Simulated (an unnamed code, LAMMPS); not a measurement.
**What do other settings change for liquid tetrahydrofuran at 320 K (91 atoms)?**

Density of this cell: 0.890 g/cm³. The cell holds 91 atoms: 28 C, 7 O and 56 H. Cell: a = 9.802 Å, b = 9.802 Å, c = 9.802 Å, α = 90.0°, β = 90.0°, γ = 90.0°. 7 tetrahydrofuran placed at random, at 0.89 g/cm³; overlaps pushed apart, then 10 ps at 470 K with MMFF94 bonds, angles, torsions, charges and radii (Halgren, J. Comput. Chem. 17, 490 (1996)) in harmonic and 12-6 forms. Snapshot after 20 ps at 320 K and fixed volume.

Geometry: as built.

Reference run: Kohn-Sham DFT, PBE+D4, PAW (set soft_2), plane waves (unnamed code), cutoff 420 eV, Γ point, fixed occupations.

| Quantity | Value |
| --- | --- |
| r.m.s. force component | 0.8439 eV/Å |
| pressure | 3.592 GPa |
| gap (highest filled to lowest empty level) | 4.293 eV |
| SCF cycles | 9 |
| time | 7.9 s on 4 threads of Arm Neoverse V2, shared host |

**Question.** The same geometry is run again with each of these changes. How far do the results move, and how long does each run take?
- cutoff 500 eV
- functional LDA (no dispersion)
- support functions medium
- cutoff 350 eV

Each row is set against the plane-wave reference (Kohn-Sham DFT, PBE+D4, PAW (set soft_2), plane waves; r.m.s. force component 0.844 eV/Å). Energies are set beside the reference only for runs with its functional, potentials and electron count. The program adds a Pulay correction for the finite basis to its stress, so pressure follows the cutoff otherwise than in a code without one. Times are for 4 threads of Arm Neoverse V2, shared host. The reference's time includes grids, which some other runs skip.

```
                           run  Δ force, r.m.s. (meV/Å)  share of r.m.s. force (%)  Δ energy (meV/atom)  Δ pressure (GPa)  Δ gap (eV)  cycles   time  host memory (GiB)
                     reference                        -                          -                    -                 -           -       9  7.9 s               0.92
                 cutoff 500 eV                     5.47                      0.649                -2.67           -0.0093      6.0e-4       9  8.2 s                1.0
functional LDA (no dispersion)                      285                       33.7                    -             -1.61      -0.288      10  5.2 s               0.83
      support functions medium                     6.33                      0.750                -3.85           -0.0234      3.0e-4      13   61 s                1.7
                 cutoff 350 eV                     25.3                       3.00                 20.8             0.138     -0.0046       9  6.1 s               0.73
```

The change to functional LDA (no dispersion) moves the forces by 285 meV/Å r.m.s. (34 %). Among numerical settings the force difference runs from 5.5 meV/Å (cutoff 500 eV) to 25 meV/Å (cutoff 350 eV). At 91 atoms the run with support functions medium takes roughly 7.7 times the time of plane waves (whose run also made extra analyses, so the like-for-like ratio is larger), in 13 SCF cycles against 9. In energy the support functions at preset levels lie below plane waves at 420 eV. Their grid holds more waves than that cutoff, so part of the difference is likely the reference's own basis error. 

[Logs are printed without paths, hosts, clocks, repeated set-up lines and the standing remarks that a program may print on its own settings, such as how far it seeks lower states.]

[Hosts, paths, dates, database ids (printed as entryN), source tags and the programs' standing remarks are cut or masked in the printed files.]

[The MMFF94 radii named for the starting cell were scaled by 0.96; in molecules described by MMFF94, hydrogen bound to N, O or S took a small fixed 12-6 site in their place.]
